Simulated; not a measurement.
# AgI (Iodargyrite): optical spectrum from first principles, part 2 of 2

What colour and refractive index does AgI (Iodargyrite) have at this level of theory? The cell comes from an older database entry, whose edges can differ from later determinations, mostly by under a per cent.

DFT, PBE, plane-wave PAW, default files, scalar-relativistic, independent-particle optical response without local fields.

So far, electronic dielectric constant ε∞, mean over x, y and z (by symmetry where fewer were run): step 3 (spectrum) 5.65.

The database entry behind the starting cell is an old determination (1935), so it need not match the best structure at ambient conditions.

## (4) Static response with local fields

A static field by perturbation theory: the induced potential is included, and the Born charges come with it.

This step: DFT, PBE, plane-wave PAW, default files, scalar-relativistic, static field response by perturbation theory with local fields.

input.yaml

```yaml
crystal:
  lattice:
    - [4.59, 0.0, 0.0]
    - [-2.295, 3.9750566034, 0.0]
    - [0.0, 0.0, 7.52]
  atoms:
    - { symbol: I, position: [0.3333333333, 0.6666666667, 0.5] }
    - { symbol: I, position: [0.6666666667, 0.3333333333, 0.0] }
    - { symbol: Ag, position: [0.3333333333, 0.6666666667, 0.13] }
    - { symbol: Ag, position: [0.6666666667, 0.3333333333, 0.63] }
kpoints:
  mp_grid: { grid: [6, 6, 3] }
scf:
  occupations: { method: fixed }
hamiltonian:
  xc: pbe
  pseudopotentials: { kind: paw }
dielectric: {}
```

Started as:

```console
dft run input.yaml --threads 4 --pin off --max-ram 8192MiB --backend cpu --events-out ev --progress --plain --runs-dir out
```

Numbers of over 12 decimals in the logs are rounded to 6 here.

The program printed:

```text
[...]
Crystal: 4 atoms, lattice volume = 137.206 Å³
Basis set: ecut = 420 eV, 2731 PW (Γ), exchange–correlation on 64×64×108 points (8 copies of the dense FFT grid, shifted against one another)
Bands: 44, of which v1, the nominal top of the filled ones, is band 36 counted from 1 (35 counted from 0)
Symmetry: 12 space group operations
k-points: 34 of 108 (irreducible under 2 space group operations, time reversal used)
[...]
SCF iter   1: F=—  HF=-30207.961408 eV  |F-HF|=—  |Δ(HF+E_count)|=         —  Δρ=9.41e-4  dr2=2.10e-3  ethr=1.77e-3  ⟨swp⟩=5.1  Hψ=5017  notcnv=0  defer=199
[...]
SCF iter  10: F=-30207.962303 eV  HF=-30207.962303 eV  |F-HF|=2.18e-11  |Δ(HF+E_count)|=  4.29e-10  Δρ=1.08e-7  dr2=2.14e-11  ethr=1.00e-12  ⟨swp⟩=12.4  Hψ=7068  notcnv=0
SCF 1 converged in 10 iterations: F = -30207.962303 eV  dr2 = 2.14e-11
[...]
DFPT response loops at Γ: preconditioner auto → none (the input reference at scf.mixing.eps_inf says where Resta's filter doesn't serve); β = 0.50; Broyden in place of MSR1
── the response to a field inside a basis, on 10×10×6 k-points: an SCF that follows is theirs, and a resumed run solves both again ──
Bands: 37, of which v1, the nominal top of the filled ones, is band 36 counted from 1 (35 counted from 0)
k-points: 90 of 600 (irreducible under 4 space group operations, time reversal used)
[...]
Eigensolver: Dense (90 Hₖ)
SCF iter   1: F=—  HF=-30207.908372 eV  |F-HF|=—  |Δ(HF+E_count)|=         —  Δρ=1.88e-4  dr2=1.44e-5  ethr=1.00e-1
[...]
SCF iter   5: F=-30207.908392 eV  HF=-30207.908392 eV  |F-HF|=2.89e-8  |Δ(HF+E_count)|=   1.22e-7  Δρ=2.46e-6  dr2=1.42e-8  ethr=1.97e-10
SCF 1 converged in 5 iterations: F = -30207.908392 eV  dr2 = 1.42e-8
[...]
SCF converged after 10 iterations
Free energy (F): -30207.962303 eV
[...]
Internal energy: -30207.962303 eV  (E = F + TS)
E sigma→0 (E₀):  -30207.962303 eV
Fermi energy:    6.773354 eV
[...]
--- Band table (eV; the first three rows and the last of 34) ---
  k-point 0: bands = [... 32 lower, 6.0271, 6.7389, 6.7734, 6.7734, 8.1490, 9.4685, 12.5603, 12.5603, ... 4 higher]
  k-point 1: bands = [... 32 lower, 6.2051, 6.2051, 6.5773, 6.5773, 9.1032, 9.5292, 12.2681, 12.6924, ... 4 higher]
  k-point 2: bands = [... 32 lower, 5.7576, 5.9751, 6.5604, 6.6127, 9.0176, 10.1479, 11.9580, 12.8308, ... 4 higher]
  k-point 33: bands = [... 32 lower, 4.9229, 5.2505, 5.5520, 5.8057, 10.2985, 10.8284, 11.8906, 12.1500, ... 4 higher]
--- Dielectric response (ions clamped): 3 representative field directions + reference, inside a basis on a mesh of 600 k-points (Σ response iterations 18) ---
  ε∞ (high-frequency dielectric tensor):
        5.172389    -0.000000     0.000000
       -0.000000     5.172389     0.000000
        0.000000    -0.000000     5.340926
  Born effective charges Z* (e; rows j = field, columns β = displacement):
    site 0:
        -1.18457    0.00000   -0.00000
         0.00000   -1.18457   -0.00000
        -0.00000    0.00000   -1.22237
    site 1:
        -1.18457    0.00000   -0.00000
         0.00000   -1.18457   -0.00000
         0.00000   -0.00000   -1.22237
    site 2:
         1.18457   -0.00000    0.00000
        -0.00000    1.18457    0.00000
         0.00000    0.00000    1.22237
    site 3:
         1.18457   -0.00000    0.00000
        -0.00000    1.18457   -0.00000
         0.00000    0.00000    1.22237
  Z* charge neutrality: 5.769e-3 e pre-enforcement
  solved inside a basis spanned on kpoints, on 10×10×6 k-points, its susceptibility summed on 14×14×8: ε∞ is read to err by 2.1e-2, Z* by 2.2e-2 e (field_mesh: kpoints solves on kpoints); Z* is corrected for what the basis lacks
```

Wall time 89 s (4 threads of Arm Neoverse V1, shared host); peak memory 1.3 GiB; 5.7 min of CPU time.

Read-outs, printed or worked out from the files:

```
electronic dielectric constant ε∞, mean over x, y and z (by symmetry where fewer were run) : 5.229
```

ε∞ with local fields:

```
5.17 0.00 0.00
0.00 5.17 0.00
0.00 0.00 5.34
```

Diagonal elements. Born, by row:

```tsv
atom	Z*xx (e)	Z*yy (e)	Z*zz (e)
I1	-1.185	-1.185	-1.222
I2	-1.185	-1.185	-1.222
Ag3	1.185	1.185	1.222
Ag4	1.185	1.185	1.222
```

Mean Born charges are I -1.20 and Ag +1.20, against formal valences of -1 and +1. The largest lies a little above its ionic value.

## (5) Results

| Property | Result |
| --- | --- |
| gap on the path | 1.38 eV |
| least direct gap on the path | 1.38 eV |
| electronic dielectric constant ε∞, mean over x, y and z (by symmetry where fewer were run) (independent particles) | 5.65 |
| absorption onset, first axis (α over 10⁴ cm⁻¹, or the direct gap if that lies higher) | 1.42 eV |
| main peak of Im epsilon, first axis | 6.07 eV |
| photocurrent from vertical transitions in a film 500 nm thick on a perfect mirror (two passes), AM1.5G, no front reflection, all carriers collected | 31.3 mA/cm² |
| electronic dielectric constant ε∞, mean over x, y and z (by symmetry where fewer were run) (static response with local fields) | 5.23 |

What this shows: At this level (PBE, independent particles) AgI has a mean ε∞ = 5.65 (5.23 with local fields) and n = 2.41 at 1550 nm (E ∥ x); absorption sets in near 1.4 eV, and Im ε peaks at 6.1 eV (E ∥ x). The gap on the path is direct, 1.38 eV. The absorption coefficient passes 10⁴ cm⁻¹ at 1.42 eV, in the infrared, so it absorbs across the visible. Distinct maxima of Im ε, read by a parabola through the highest points, lie at 3.99 eV (4.9), 6.07 eV (9.7), 7.06 eV (8.1) and 9.06 eV (3.2) for E ∥ x or y. The static values by axis are 5.61 (xy), 5.74 (z). The f-sum over the summed bands holds 42.2 of the cell's 72 electrons outside the frozen cores, 40 of which lie in bands more than 12 eV below the Fermi level, whose transitions come at higher energies. Up to 20 eV the strength has a mean oscillator energy of 7.0 eV, close to the main peak. In reflection the computed colour is grey: x = 0.310, y = 0.324, luminous reflectivity 19 %. At 1064 nm the birefringence n(z) − n(x) is +0.029: the crystal is uniaxial positive at this level. In the base spectrum excitons and phonon-assisted transitions are missing, and so are local fields; PBE gaps are as a rule too small, which pulls the onset down and ε∞ up. In the base run ε includes the program's bounded estimate of what the bands above those summed add. Spin-orbit coupling is left out although heavy atoms are present. Besides steps told in other documents, this task had 1 step that ran out of time; those not told in a step above aren't shown.

[Logs are printed without paths, hosts, clocks, repeated set-up lines and the standing remarks that a program may print on its own settings, such as how far it seeks lower states.]

[Hosts, paths, dates, database ids (printed as entryN), source tags and the programs' standing remarks are cut or masked in the printed files.]
